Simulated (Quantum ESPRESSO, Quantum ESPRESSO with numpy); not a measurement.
# Band extrema and thermoelectric coefficients of GaAs, part 2 of 2

Aim: where do the bands of GaAs have their extrema, how heavy are electrons and holes, and what Seebeck coefficient follows?

Quantum ESPRESSO 7.5; DFT PBEsol, scalar-relativistic, plane waves, GBRV ultrasoft pseudopotentials.

So far. Step 6 (Bands along a path): On this path the gap is direct, 0.44 eV, with the valence top at Γ and the conduction bottom at Γ. Step 9 (Effective masses): The refined gap is 0.442 eV, within a few meV of the value on the ground-state mesh. The valence top is threefold here, which spin–orbit coupling would split.

## (10) Transport from the interpolated bands

The bands are interpolated by star functions and summed on a fine mesh. With rigid bands and one relaxation time τ, the Seebeck coefficient is free of τ and the conductivities scale with it.

This step: DFT PBEsol, scalar-relativistic, plane waves, GBRV ultrasoft pseudopotentials (Quantum ESPRESSO with numpy post-processing).

Numbers from this step:

- hole density-of-states mass at 300 K: 1.1 m_e, all valleys
- electron density-of-states mass at 300 K: 0.0452 m_e, all valleys; rough where light
- gap used: 0.4419 eV

Rigid bands, constant relaxation time; rows that the mesh does not resolve are left out; x, y and z agree. Transport, by row:

```
T (K)  doping (cm^-3, + holes)  mu - E_VBM (eV)  S x (uV/K)  sigma/tau x (1/(Ω m s))  kappa_e/tau x (W/(m K s))  S² sigma/tau x (W/(m K² s))  R_H, B along z (cm³/C)  Lorenz number (1e-8 V²/K²)  conductivity mass (m_e)  minority/majority carriers  mean S with tau ~ 1/DOS (uV/K)
  300                 -1.00e21            1.347       -29.6                  1.35e20                    9.99e14                      1.19e11                 -0.0051                        2.46                    0.208                    6.80e-25                            17.7
  300                 -3.00e20            1.128         -42                  5.19e19                    3.67e14                      9.18e10                 -0.0179                        2.35                    0.163                    1.10e-20                           -18.8
  300                 -1.00e20            1.007       -69.4                  2.10e19                    1.53e14                      1.01e11                 -0.0586                        2.44                    0.134                    3.50e-18                            22.3
  300                  1.00e17           0.1466       735.9                  7.28e15                    4.60e10                       3.94e9                    82.4                         2.1                    0.387                     2.60e-5                           629.3
  300                  1.00e18           0.0868       538.2                  7.29e16                    4.43e11                      2.11e10                    8.24                        2.02                    0.386                     2.60e-7                           466.3
  300                  3.00e18           0.0578         444                  2.20e17                    1.33e12                      4.33e10                    2.74                        2.02                    0.385                     2.80e-8                           373.1
  300                  1.00e19           0.0247       342.2                  7.39e17                    4.44e12                      8.65e10                   0.808                           2                    0.381                     2.40e-9                           273.6
  300                  3.00e19          -0.0089       252.4                  2.27e18                    1.33e13                      1.45e11                   0.257                        1.96                    0.372                    2.10e-10                           191.3
  300                  1.00e20           -0.056       158.9                  7.95e18                    4.47e13                      2.01e11                  0.0694                        1.87                    0.354                    1.00e-11                           122.7
  300                  3.00e20          -0.1259        79.5                  2.44e19                    1.53e14                      1.54e11                  0.0204                        2.09                    0.347                    2.30e-13                            58.8
  300                  1.00e21           -0.282        36.9                  7.20e19                    5.19e14                      9.80e10                 0.00563                         2.4                    0.392                    1.70e-16                              19
  600                 -1.00e21            1.329       -57.2                  1.32e20                    1.98e15                      4.30e11                -0.00518                         2.5                    0.214                    6.30e-13                            13.1
  600                 -3.00e20            1.115       -82.6                  5.05e19                    7.12e14                      3.45e11                 -0.0181                        2.35                    0.167                    1.30e-10                            -8.5
  600                 -1.00e20           0.9825      -117.3                  2.03e19                    3.22e14                      2.79e11                 -0.0601                        2.65                    0.139                     5.20e-9                            67.7
  600                 -3.00e19           0.8633      -110.3                  8.18e18                    1.77e14                      9.96e10                   -0.22                        3.61                    0.103                     1.70e-7                            38.5
  600                  1.00e17           0.3249        -112                  5.32e16                    9.03e12                       6.67e8                   -45.6                        28.3                        -                        0.42                          -345.9
  600                  1.00e18           0.2335       521.8                  8.57e16                    6.24e12                      2.33e10                    2.39                        12.1                    0.333                       0.013                          -379.4
  600                  3.00e18            0.177       512.6                  2.36e17                    4.36e12                      6.20e10                    2.07                        3.08                    0.359                      0.0014                           -24.9
  600                  1.00e19           0.1136         420                  7.79e17                    8.58e12                      1.37e11                    0.67                        1.84                    0.362                     1.30e-4                           297.4
  600                  3.00e19           0.0534         327                  2.34e18                    2.44e13                      2.51e11                   0.222                        1.73                    0.361                     1.30e-5                           272.5
  600                  1.00e20          -0.0205       225.9                  7.86e18                    8.32e13                      4.01e11                  0.0646                        1.76                    0.359                     9.60e-7                           184.9
  600                  3.00e20          -0.1096       139.2                  2.34e19                    2.70e14                      4.53e11                  0.0203                        1.92                    0.362                     5.70e-8                           104.7
  600                  1.00e21          -0.2735        71.5                  7.13e19                    9.65e14                      3.64e11                 0.00559                        2.25                    0.395                    7.20e-10                            40.7
  900                 -3.00e20            1.089      -121.3                  4.82e19                    1.06e15                      7.10e11                 -0.0186                        2.44                    0.175                     4.80e-7                            22.8
  900                 -1.00e20           0.9422      -158.6                  1.93e19                    4.98e14                      4.84e11                 -0.0622                        2.87                    0.146                     9.50e-6                            51.3
  900                 -3.00e19            0.801      -165.2                  7.56e18                    2.61e14                      2.06e11                  -0.231                        3.83                    0.112                     2.00e-4                            -2.3
  900                 -1.00e19           0.6663      -162.1                  3.36e18                    1.17e14                      8.82e10                  -0.696                        3.86                   0.0843                      0.0033                           -66.4
  900                 -1.00e18           0.4559      -195.7                  6.88e17                    4.90e13                      2.63e10                   -3.97                        7.92                        -                        0.34                          -177.6
  900                 -1.00e17           0.4145      -153.9                  4.88e17                    5.93e13                      1.16e10                   -5.14                        13.5                        -                         0.9                          -210.2
  900                  1.00e17           0.4054        -136                  4.57e17                    6.23e13                       8.45e9                   -5.31                        15.2                        -                         0.9                          -218.3
  900                  1.00e18            0.368       -18.5                  3.71e17                    7.43e13                       1.28e8                    -5.1                        22.3                        -                        0.36                          -251.6
  900                  3.00e18           0.3102       246.1                  3.77e17                    7.48e13                      2.29e10                   -1.87                          22                        -                       0.085                            -292
  900                  1.00e19           0.2221         418                  8.13e17                    4.51e13                      1.42e11                   0.363                        6.16                     0.35                      0.0092                          -242.6
  900                  3.00e19           0.1348       367.9                  2.31e18                    4.73e13                      3.12e11                   0.198                        2.28                    0.367                       0.001                            72.7
  900                  1.00e20            0.032       271.3                  7.62e18                    1.25e14                      5.61e11                  0.0613                        1.82                     0.37                     8.10e-5                           198.5
  900                  3.00e20          -0.0798       183.1                  2.25e19                    3.83e14                      7.54e11                  0.0198                        1.89                    0.376                     6.40e-6                           138.4
  900                  1.00e21          -0.2588       103.5                  7.00e19                    1.34e15                      7.51e11                 0.00548                        2.13                    0.402                     1.90e-7                            64.3
```

Mean of the diagonal. The Seebeck coefficient by p-type doping:

```
p-type doping (cm^-3)  300 K (μV/K)  600 K (μV/K)  900 K (μV/K)
               1.0e17           736          -112          -136
               1.0e18           538           522         -18.5
               3.0e18           444           513           246
               1.0e19           342           420           418
               3.0e19           252           327           368
               1.0e20           159           226           271
               3.0e20          79.5           139           183
               1.0e21          36.9          71.5           104
```

Table of density of states by energy, zero at the valence-band maximum; read off at these points:

```
energy (eV)  density of states (states/eV/cell)
      -1.50                                1.35
      -1.40                                1.38
      -1.30                                1.24
      -1.20                                1.26
      -1.10                                1.10
      -1.00                               0.814
      -0.94                                0.83
      -0.90                               0.716
      -0.80                               0.606
      -0.70                               0.540
      -0.60                               0.459
      -0.50                               0.366
      -0.40                               0.339
      -0.30                               0.277
      -0.20                               0.196
      -0.10                               0.139
       0.00                               0.014
       0.10                                   0
       0.20                                   0
       0.30                                   0
       0.40                                   0
       0.50                                   0
       0.60                             0.00400
       0.70                             0.00100
       0.80                               0.004
       0.90                               0.003
       1.00                               0.058
       1.10                               0.064
       1.20                               0.124
       1.30                               0.144
       1.40                               0.282
       1.50                               0.472
       1.60                               0.616
       1.70                               0.717
       1.80                               0.837
       1.90                               0.924
       1.92                                1.06
```

The hot, lightly doped rows show conduction by both carriers. Its onset is set by the gap, which a semilocal level does not get right.

Settings: bands on 18×18×18 points, 1247 star functions (5 a point), sums on 108×108×108; no shift of the gap.

The thermal density-of-states mass of electrons, 0.045 mₑ, differs from 0.026 mₑ from the curvature and the valley count: the sum on the mesh is rough for so light a band.

## (11) Outcome

* gap: 0.442 eV, direct
* valence-band maximum: Γ
* conduction-band minimum: Γ
* electron masses (mₑ): 0.0262, 0.0262, 0.0262
* hole masses along [100], from the top branch down (mₑ): 0.34, 0.34, 0.026
* hole masses along [111], from the top branch down (mₑ): 0.8, 0.8, 0.024
* Seebeck coefficient at 300 K, p-type 1e19 cm⁻³ (x, y, z): 342, 342, 342 µV/K

What this shows: GaAs has a direct gap of 0.44 eV at this level, from Γ to Γ, with conductivity masses of 0.026 mₑ (from the curvature) for electrons and 0.39 mₑ (thermal average) for holes. The conduction valley is nearly isotropic. It turns non-parabolic quickly (2.2 per eV), so the mass rises with filling. The valence top is 3-fold degenerate, so holes have several branches whose masses depend on direction. Spin–orbit coupling, left out here, would split a branch off, which lowers the hole density of states and the p-type Seebeck coefficient. At 1e20 cm⁻³ and 300 K the power factor over τ is larger for holes, by a factor of 2.0; equal relaxation times are assumed, which favours heavy bands. At low doping and high temperature, carriers excited across this gap cut the Seebeck coefficient and raise the Lorenz number. In a two-band k·p picture mₑ/m* = 1 + E_P/E_g, which gives a Kane energy of 16 eV: the mass scales with the gap, so a level that opens the gap makes the electrons heavier. Between 1e17 and 1e18 cm⁻³ the Seebeck coefficient of holes falls by 198 µV/K, the (k/e) ln 10 = 198 µV/K a decade of a non-degenerate gas. Semilocal functionals usually give gaps that are too small, and light masses that are too light along with them. Spin–orbit coupling is left out, which can shift and split bands of the heavier elements.

Computed beside measured:

| quantity | measured | PBEsol GBRV ultrasoft, Quantum ESPRESSO |
| --- | --- | --- |
| band gap (direct gap) (eV) | 1.418 | 0.44 (-0.98 eV) |

Measured values from arxiv:0805.2212 (2008).

Verdict: The band gap is off by -0.98 eV: a clear miss. Local and semilocal functionals usually give gaps below the measured ones. An optical gap can lie under the band gap by the exciton's binding. Zero-point and thermal motion shift the measured gap.

Measured cost of this study's runs, whether or not they are used above (Quantum ESPRESSO's pw.x, PBEsol, GaAs, 2 atoms, cutoff 45 Ry), all on 4 MPI ranks of Arm Neoverse V1, shared host:

| run | k-mesh | dense mesh | runs | wall time |
| --- | --- | --- | --- | --- |
| SCF | 6×6×6 | – | 1 | 4.4 s |
| cell relaxation | 10×10×10 | – | 1 | 40 s |
| SCF | 10×10×10 | – | 1 | 12 s |
| states at fixed density | 18×18×18 | 18×18×18 | 1 | 26 s |
| bands at fixed density | – | – | 4 | 4.2 to 34 s each |

Each time is that of one step. Some steps read the files of earlier runs, which need not all be listed here.

[Launcher and loader lines and one remark on files are left out of these logs.]

[Logs are printed without paths, hosts, clocks, repeated set-up lines and the standing remarks that a program may print on its own settings, such as how far it seeks lower states.]

[Hosts, paths, dates, database ids (printed as entryN), source tags and the programs' standing remarks are cut or masked in the printed files.]
